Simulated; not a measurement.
## hypothetical GdPd2Pb2: parallel and opposed starts

Aim: find out whether hypothetical GdPd2Pb2 carries moments, and which collinear order costs least.

Method: PBE with U = 4.8 eV on Gd f; plane-wave spin-polarised DFT, collinear, default PAW files, relaxation of atoms and cell.

## Step 1: Set-up

Symmetry: I4/mmm, No. 139, tetragonal system. The conventional cell has a = 4.412 Å, b = 4.412 Å, c = 10.537 Å, α = 90.00°, β = 90.00°, γ = 90.00°. Gd has 8 Pb at 3.37 Å and 8 Pd at 3.44 Å nearest. Nearest to Pb lie 1 Pb at 2.53 Å and 4 Pd at 2.60 Å and 4 Gd at 3.37 Å. Pd has 4 Pb at 2.60 Å and 4 Pd at 3.12 Å and 4 Gd at 3.44 Å nearest. invented: GdGe2Pd2 (I4/mmm) with Pb for Ge. Farther neighbours are not listed.

## Step 2: Coarse relaxation

Cell and atoms are relaxed together, until forces and stress fall under their thresholds.

Contents of input.yaml:

```yaml
crystal:
  lattice:
    - [-2.206154, 2.206154, 5.268614]
    - [2.206154, -2.206154, 5.268614]
    - [2.206154, 2.206154, -5.268614]
  atoms:
    - { symbol: Gd, position: [0.0, 0.0, 0.0], spin: 7.0 }
    - { symbol: Pb, position: [0.61991135, 0.61991135, 0.0] }
    - { symbol: Pb, position: [0.38008865, 0.38008865, 0.0] }
    - { symbol: Pd, position: [0.25, 0.75, 0.5] }
    - { symbol: Pd, position: [0.75, 0.25, 0.5] }
magnetization:
  spin_polarized: true
kpoints:
  mp_grid: { grid: [8, 8, 8] }
hamiltonian:
  xc: pbe
  hubbard: { sites: [{ species: Gd, l: f, u_eff: 4.8 }] }
scf:
  occupations: { method: fermi_dirac, width: 0.05 }
  lower_state_search: "off"
relax:
  adjacent_minimum: "off"
  f_tol: 0.05
  max_steps: 40
  cell: { stress_tol: 0.5 }
```

Command:

```
$ dft run input.yaml --threads 2 --pin off --max-ram 5120MiB --backend cpu --events-out ev --progress --plain --runs-dir out
```

Numbers of over 12 decimals in the logs are rounded to 6 here.

What it wrote:

```text
Gd: projections on atomic orbitals take those of the free atom [Kr 4d10] 4f7 5s2 5p6 5d1 6s2, of charge +0.00 (hamiltonian.pseudopotentials.projection_atoms); the dataset's partial waves leave at most 2.5e-4 of an orbital's norm unspanned inside its sphere
Pb: projections on atomic orbitals take those of the free atom [Xe 4f14] 5d10 6s2 6p2, of charge +0.00 (hamiltonian.pseudopotentials.projection_atoms); the dataset's partial waves leave at most 2.1e-5 of an orbital's norm unspanned inside its sphere
Pd: projections on atomic orbitals take those of the free atom [Ar 3d10] 4s2 4p6 4d10, of charge +0.00 (hamiltonian.pseudopotentials.projection_atoms); the dataset's partial waves leave at most 1.0e-5 of an orbital's norm unspanned inside its sphere
Engine: dft, aarch64-unknown-linux-gnu
Pseudopotentials: kind: paw
Pseudopotential: Gd, paw, valence charge 18, recommended cutoff 420 eV (normal), Gd.paw
Pseudopotential: Pb, paw, valence charge 14, recommended cutoff 420 eV (normal), Pb.paw
Pseudopotential: Pd, paw, valence charge 18, recommended cutoff 420 eV (normal), Pd.paw
Functional definition: PBE
  parameter kappa = 0.804
  parameter beta = 0.066725
  exchange = pbe_x(kappa = kappa, mu = beta*pi^2/3)
  correlation = pbe_c(beta = beta)
Crystal: 5 atoms, lattice volume = 102.572 Å³
Basis set: ecut = 420 eV, 1993 PW (Γ), exchange–correlation on 90×90×90 points (8 copies of the dense FFT grid, shifted against one another)
Bands: 54, of which v1, the nominal top of the filled ones, is band 41 counted from 1 (40 counted from 0)
Symmetry: 16 space group operations
Space group: I4/mmm (ITA 139), of the structure as read, at distance tolerance 4.7e-5 Å
Magnetic group: BNS 139.531 (UNI 1191), of the structure as read, at distance tolerance 4.7e-5 Å
k-points: 59 of 512
Non-local potential: Gd, projectors of the file, l = 0: 3, l = 1: 2, l = 2: 2, l = 3: 3
Non-local potential: Pb, projectors of the file, l = 0: 2, l = 1: 2, l = 2: 2, l = 3: 2
Non-local potential: Pd, projectors of the file, l = 0: 2, l = 1: 2, l = 2: 2, l = 3: 1
PAW form: soft (Blöchl's): semilocal exchange-correlation on the pseudo side does not see the compensation charge
PAW one-centre angular grid: Gd, 590 points (default); XC on 64 Gauss nodes
PAW one-centre angular grid: Pb, 590 points (default); XC on 64 Gauss nodes
PAW one-centre angular grid: Pd, 590 points (default); XC on 64 Gauss nodes
Initial density: superposition of atomic densities (chi_scale 0.1, normalization cell, long waves kept (reshape's long-wave potential 0.00 eV rms))
Starting moments: Σ|m| = 7 μB on 1 of 5 sites
Initial wavefunctions: pseudopotential atomic-orbital guess
Functional: x = pbe(κ = 0.804, μ = 0.219515), c = pbe(β = 0.066725)
SCF iter   1: F=—  HF=-47120.517837 eV  |F-HF|=—  |Δ(HF+E_count)|=         —  Δρ=5.07e-1 (↑2.57e-1 ↓5.07e-1)  dr2=1.01e3  dr2_m=2.43e1  M=1.492 μB ∫|m|=1.952 μB  β_m=0.30  ethr=3.10e-3  ⟨swp⟩=6.9  Hψ=25194  notcnv=0  defer=11
preconditioner: auto → Kerker (q_TF=auto, 2.628 Å⁻¹)  [metal: Δε(μ)=0.005 eV  Ē_g=12.871 eV  σ=0.050 eV  W_gap=0.02  n_scr=32 (ndim 8)  ℏωp=29.3 eV  f_vac=0.000  D(μ)=7.60/eV (n_scr^D=94)]
spin=Collinear: Kerker preconditioning applied to the charge; magnetization (m = ρ↑ − ρ↓) channel mixes plain (no charge-response kernel on spin).
SCF iter   2: F=—  HF=-47194.750742 eV  |F-HF|=—  |Δ(HF+E_count)|=    7.42e1  Δρ=4.99e-1 (↑4.99e-1 ↓2.95e-1)  dr2=6.82e2  dr2_m=1.16e1  M=1.101 μB ∫|m|=1.134 μB  β_m=0.30  ethr=3.10e-3  ⟨swp⟩=9.6  Hψ=22655  notcnv=0  defer=354
SCF iter   3: F=—  HF=-47089.111210 eV  |F-HF|=—  |Δ(HF+E_count)|=    1.06e2  Δρ=2.62e-1 (↑8.17e-2 ↓2.62e-1)  dr2=3.96e1  dr2_m=2.61e1  M=6.103 μB ∫|m|=6.246 μB  β_m=1.00  ethr=3.10e-3  ⟨swp⟩=5.1  Hψ=19249  notcnv=0  defer=335
[...]
SCF 1 converged in 15 iterations: F = -47090.957482 eV  dr2 = 7.13e-9
[...]
relax step   1: F+E_penalty+E_count = -47090.95748186 eV  Δ(F+E_penalty+E_count) = +0.000e0 eV  max|allowed force component| = 2.348e0 eV/Å  Δτ_max = 0.0000 Å  P = +20.773 GPa  Ω = 102.572 Å³  (15 SCF iters, dr2 threshold 1.00e-7 eV, accepted)
[...]
relax step   2: F+E_penalty+E_count = -47092.08730871 eV  Δ(F+E_penalty+E_count) = -1.130e0 eV  max|allowed force component| = 3.193e-1 eV/Å  Δτ_max = 0.0936 Å  P = +6.065 GPa  Ω = 114.979 Å³  energy of the carried Pulay correction = -3.477e-3 eV  (9 SCF iters, dr2 threshold 5.00e-7 eV, accepted)
[...]
relax step   4: F+E_penalty+E_count = -47092.22224241 eV  Δ(F+E_penalty+E_count) = -1.886e-2 eV  max|allowed force component| = 2.040e-1 eV/Å  Δτ_max = 0.0217 Å  P = +0.089 GPa  Ω = 122.389 Å³  energy of the carried Pulay correction = -5.371e-3 eV  (6 SCF iters, dr2 threshold 5.00e-7 eV, accepted)
[...]
relax step   6: F+E_penalty+E_count = -47092.23453809 eV  Δ(F+E_penalty+E_count) = -8.588e-3 eV  max|allowed force component| = 2.080e-2 eV/Å  Δτ_max = 0.0000 Å  P = +0.176 GPa  Ω = 122.723 Å³  stress off target by 2.98e-1 GPa  SCF on the basis re-selected at this cell (its energy is not comparable with the rows above)  (7 SCF iters)
basis re-selected at this cell: Δ(F+E_penalty+E_count) = -8.588e-3 eV, ΔP = +0.132 GPa vs the last step (what re-selecting the basis moved, of the pressure what is left beyond the Pulay correction that the steps carried, after the strain that the cell walked since its last selection, with what the two solves' SCF thresholds leave and, on support functions, any second-order correction that the steps lacked; it is no m [...]
SCF converged after 7 iterations
Magnetization: 7.4124 μB (44.7062 up, 37.2938 down)
Absolute magnetization: 7.4747 μB (∫|ρ↑−ρ↓|, with the PAW one-centre terms)
Spin contamination: 0.0317 ħ² per cell (⟨S²⟩ above its minimum at these occupations)
Per-site moments (μB) at R_I (Å): [(7.241528, 1.494794), (-0.00393916, 1.113479), (-0.00393916, 1.113479), (0.010990, 1.113479), (0.010990, 1.113479)]
Free energy (F): -47092.234538 eV
Harris-Foulkes:  -47092.234538 eV  (|F-HF|=3.86e-10)
Internal energy: -47092.211707 eV  (E = F + TS)
E sigma→0 (E₀):  -47092.223122 eV
Entropy (-TS):   -0.022831 eV (-4.566 meV/atom)
Fermi energy:    13.495899 eV
--- Per-component energies (eV) ---
  E_band       = -554.136968
  E_kinetic    = 2015.602021
  E_local      = -9200.016371  (includes V_loc(G=0)·N_el)
  E_nonlocal   = 1422.473372
  E_hartree    = 3806.685008
  E_xc         = -1010.029104
  E_vxc        = -939.112446  (∫ρ·V_xc dr)
  E_hubbard    = 0.051116  (on-site DFT+U / exact-exchange correction)
  E_vhub       = -16.740088  (the Hubbard potential's part of the band-sum identity)
  E_paw        = -34771.554888  (= ΣΔE_a)
  E_vpaw       = -1449.715787  (= ΣTr[D̂ρ^β])
  E_aug_tail   = 0.000494  (compensation charges beyond the density's cutoff)
  E_ewald      = -9355.423354
  E_smearing   = -0.022831  (= −TS)
  E_closure    = -0.000000  (closes the sum)
  Σ components = -47092.234538   (vs F -47092.234538, Δ=0.00e0)
--- Forces (eV/Å), atoms counted from 1 ---
  atom   1  Gd     0.00000000    -0.00000000    -0.00000000
  atom   2  Pb    -0.00000000    -0.00000000     0.02079912
  atom   3  Pb     0.00000000     0.00000000    -0.02079912
  atom   4  Pd    -0.00000000     0.00000000    -0.00000000
  atom   5  Pd     0.00000000     0.00000000     0.00000000
  max |Σ_I F_I| component: 5.20e-17 eV/Å
--- Stress (GPa, compression-positive) ---
        0.298421      -0.000000       0.000000
       -0.000000       0.298421      -0.000000
        0.000000      -0.000000      -0.067517
  P = ⅓ Tr σ = 0.1764 GPa (1.764 kbar)
Occupation matrices written to <dir>
--- Relaxed structure (5 steps of the walk, 5 accepted, 1 SCFs on fresh bases) ---
  F+E_penalty+E_count = -47092.23453809 eV   max|allowed force component| = 2.080e-2 eV/Å   (the final SCF, on the basis selected at the relaxed cell)
  cell:  # Å, volume = 122.7229 Å³
    - [-2.348042, 2.348042, 5.564856]
    - [2.348042, -2.348042, 5.564856]
    - [2.348042, 2.348042, -5.564856]
  atoms:
    - { symbol: Gd, position: [1.9755368026317448e-19, 1.9755368026317448e-19, 0] }
    - { symbol: Pb, position: [0.630357, 0.630357, 0] }
    - { symbol: Pb, position: [0.369643, 0.369643, 0] }
    - { symbol: Pd, position: [0.25, 0.750000, 0.500000] }
    - { symbol: Pd, position: [0.750000, 0.25, 0.500000] }
```

Run time: 1.8 min. Hardware: 2 threads of Arm Neoverse V2, shared host; peak memory 1.1 GiB.

Step by step:

```csv
step,energy less that of the first step (eV),largest force component (eV/Å),pressure (GPa),volume (Å³)
1,0.0000,2.3481,20.77,102.57
2,-1.1298,0.3193,6.07,114.98
3,-1.2459,0.6095,-0.28,122.59
4,-1.2648,0.2040,0.09,122.39
5,-1.2685,0.0206,0.04,122.72
6*,-1.2771,0.0208,0.18,122.72
```

Relaxation steps marked * repeat the geometry before them on a plane-wave basis chosen anew for their cell, so energy and pressure can jump there.

The run keeps the 16 symmetry operations that it works with, so distortions that break them were not tested.

| conventional cell, symmetrised | before | after | change |
| --- | --- | --- | --- |
| a (Å) | 4.412 | 4.696 | +6.4 % |
| b (Å) | 4.412 | 4.696 | +6.4 % |
| c (Å) | 10.537 | 11.130 | +5.6 % |
| volume (Å³/atom) | 20.51 | 24.54 | +19.6 % |

The atoms that moved most (Å, as changes of fractional coordinates times the final cell):

```csv
atom,dx,dy,dz,length
Pb2,0.000,0.000,0.116,0.116
Pb3,0.000,0.000,-0.116,0.116
```

The relaxation ends with a largest force component of 0.021 eV/Å and a pressure of 0.18 GPa.

## Step 3: Relaxation

This relaxation starts from the cell in which the run before ended, with a plane-wave basis chosen for that cell.

input.yaml, the sections that differ from step 2:

```yaml
crystal:
  lattice:
    - [-2.34804199, 2.34804199, 5.56485574]
    - [2.34804199, -2.34804199, 5.56485574]
    - [2.34804199, 2.34804199, -5.56485574]
  atoms:
    - { symbol: Gd, position: [0.0, 0.0, 0.0], spin: 7.0 }
    - { symbol: Pb, position: [0.63035653, 0.63035653, 0.0] }
    - { symbol: Pb, position: [0.36964347, 0.36964347, 0.0] }
    - { symbol: Pd, position: [0.25, 0.75, 0.5] }
    - { symbol: Pd, position: [0.75, 0.25, 0.5] }
kpoints:
  mp_grid: { grid: [12, 12, 12] }
relax:
  adjacent_minimum: "off"
  f_tol: 0.01
  max_steps: 60
  cell: {}
# magnetization, hamiltonian, scf: as in step 2
```

What it wrote:

```text
[...]
Crystal: 5 atoms, lattice volume = 122.723 Å³
Basis set: ecut = 420 eV, 2403 PW (Γ), exchange–correlation on 90×90×90 points (8 copies of the dense FFT grid, shifted against one another)
Bands: 54, of which v1, the nominal top of the filled ones, is band 41 counted from 1 (40 counted from 0)
Symmetry: 16 space group operations
[...]
k-points: 163 of 1728
[...]
Starting moments: Σ|m| = 7 μB on 1 of 5 sites
[...]
SCF iter   1: F=—  HF=-47124.738939 eV  |F-HF|=—  |Δ(HF+E_count)|=         —  Δρ=4.71e-1 (↑2.48e-1 ↓4.71e-1)  dr2=1.14e3  dr2_m=2.38e1  M=2.040 μB ∫|m|=2.701 μB  β_m=0.30  ethr=3.10e-3  ⟨swp⟩=6.9  Hψ=66787  notcnv=0  defer=7
[...]
SCF iter  15: F=-47092.234941 eV  HF=-47092.234941 eV  |F-HF|=7.17e-9  |Δ(HF+E_count)|=   2.56e-8  Δρ=1.76e-6 (↑1.76e-6 ↓1.66e-6)  dr2=1.95e-8  dr2_m=1.06e-9  M=7.384 μB ∫|m|=7.455 μB  ethr=1.22e-10  ⟨swp⟩=4.1  Hψ=57937  notcnv=0
SCF 1 converged in 15 iterations: F = -47092.234941 eV  dr2 = 1.95e-8
[...]
relax step   1: F+E_penalty+E_count = -47092.23494134 eV  Δ(F+E_penalty+E_count) = +0.000e0 eV  max|allowed force component| = 1.504e-2 eV/Å  Δτ_max = 0.0000 Å  P = +0.158 GPa  Ω = 122.723 Å³  (15 SCF iters, dr2 threshold 1.00e-7 eV, accepted)
[...]
relax step   2: F+E_penalty+E_count = -47092.23610705 eV  Δ(F+E_penalty+E_count) = -1.166e-3 eV  max|allowed force component| = 1.235e-2 eV/Å  Δτ_max = 0.0063 Å  P = -0.138 GPa  Ω = 123.284 Å³  energy of the carried Pulay correction = -1.292e-4 eV  (7 SCF iters, dr2 threshold 1.95e-7 eV, accepted)
[...]
relax step   4: F+E_penalty+E_count = -47092.23827758 eV  Δ(F+E_penalty+E_count) = -1.583e-4 eV  max|allowed force component| = 8.580e-2 eV/Å  Δτ_max = 0.0225 Å  P = +0.015 GPa  Ω = 123.508 Å³  energy of the carried Pulay correction = -1.808e-4 eV  (7 SCF iters, dr2 threshold 1.44e-7 eV, accepted)
[...]
relax step   6: F+E_penalty+E_count = -47092.23902995 eV  Δ(F+E_penalty+E_count) = -1.403e-4 eV  max|allowed force component| = 7.357e-3 eV/Å  Δτ_max = 0.0000 Å  P = +0.003 GPa  Ω = 123.365 Å³  stress off target by 3.34e-2 GPa  SCF on the basis re-selected at this cell (its energy is not comparable with the rows above)  (7 SCF iters)
[...]
SCF converged after 7 iterations
Magnetization: 7.3612 μB (44.6806 up, 37.3194 down)
Absolute magnetization: 7.4382 μB (∫|ρ↑−ρ↓|, with the PAW one-centre terms)
[...]
Per-site moments (μB) at R_I (Å): [(7.225393, 1.491284), (-0.00494363, 1.113354), (-0.00494363, 1.113354), (0.00156878, 1.113354), (0.00156878, 1.113354)]
Free energy (F): -47092.239030 eV
[...]
Internal energy: -47092.216237 eV  (E = F + TS)
E sigma→0 (E₀):  -47092.227634 eV
Entropy (-TS):   -0.022793 eV (-4.559 meV/atom)
Fermi energy:    13.426388 eV
[...]
--- Forces (eV/Å), atoms counted from 1 ---
  atom   1  Gd    -0.00000000     0.00000000     0.00000000
  atom   2  Pb    -0.00000000     0.00000000     0.00735706
  atom   3  Pb     0.00000000     0.00000000    -0.00735706
  atom   4  Pd    -0.00000000     0.00000000    -0.00000000
  atom   5  Pd     0.00000000     0.00000000     0.00000000
  max |Σ_I F_I| component: 2.08e-17 eV/Å
--- Stress (GPa, compression-positive) ---
       -0.011476      -0.000000       0.000000
       -0.000000      -0.011476      -0.000000
        0.000000      -0.000000       0.033414
  P = ⅓ Tr σ = 0.0035 GPa (0.035 kbar)
Occupation matrices written to <dir>
--- Relaxed structure (5 steps of the walk, 5 accepted, 1 SCFs on fresh bases) ---
[...]
cell:  # Å, volume = 123.3651 Å³
    - [-2.380759, 2.380759, 5.441289]
    - [2.380759, -2.380759, 5.441289]
    - [2.380759, 2.380759, -5.441289]
  atoms:
    - { symbol: Gd, position: [1.0910493370523248e-19, 1.0910493370523243e-19, 0] }
    - { symbol: Pb, position: [0.633159, 0.633159, 0] }
    - { symbol: Pb, position: [0.366841, 0.366841, 0] }
    - { symbol: Pd, position: [0.250000, 0.750000, 0.500000] }
    - { symbol: Pd, position: [0.750000, 0.250000, 0.500000] }
```

Run time: 5.2 min. Hardware: 2 threads; peak memory 2.1 GiB; 10 min of CPU time.

Relaxation path:

```
step  energy less that of the first step (eV)  largest force component (eV/Å)  pressure (GPa)  volume (Å³)
   1                                   0.0000                          0.0150            0.16       122.72
   2                                  -0.0012                          0.0124           -0.14       123.28
   3                                  -0.0032                          0.0480           -0.20       123.52
   4                                  -0.0033                          0.0858            0.02       123.51
   5                                  -0.0039                          0.0072            0.00       123.37
  6*                                  -0.0041                          0.0074            0.00       123.37
```

Relaxation steps marked * repeat the geometry before them on a plane-wave basis chosen anew for their cell, so energy and pressure can jump there.

The run keeps the 16 symmetry operations that it works with, so distortions that break them were not tested.

| conventional cell, symmetrised | before | after | change |
| --- | --- | --- | --- |
| a (Å) | 4.696 | 4.762 | +1.4 % |
| b (Å) | 4.696 | 4.762 | +1.4 % |
| c (Å) | 11.130 | 10.883 | -2.2 % |
| volume (Å³/atom) | 24.54 | 24.67 | +0.5 % |

The atoms that moved most (Å, as changes of fractional coordinates times the final cell):

```
atom     dx     dy      dz  length
 Pb3  0.000  0.000  -0.030   0.030
 Pb2  0.000  0.000   0.030   0.030
```

The relaxation ends with a largest force component of 0.0074 eV/Å and a pressure of 0.00 GPa.

[end of part 1 of 2]

[Logs and program files are shortened in this print: banners, set-up blocks, solver, clock and traceback lines can be left out without a mark of their own.]

[Logs are printed without paths, hosts, clocks, repeated set-up lines and the standing remarks that a program may print on its own settings, such as how far it seeks lower states.]

[Hosts, paths, dates, database ids (printed as entryN), source tags and the programs' standing remarks are cut or masked in the printed files.]

[Where a cell is said to come from a database of computed structures, the database is the Materials Project.]
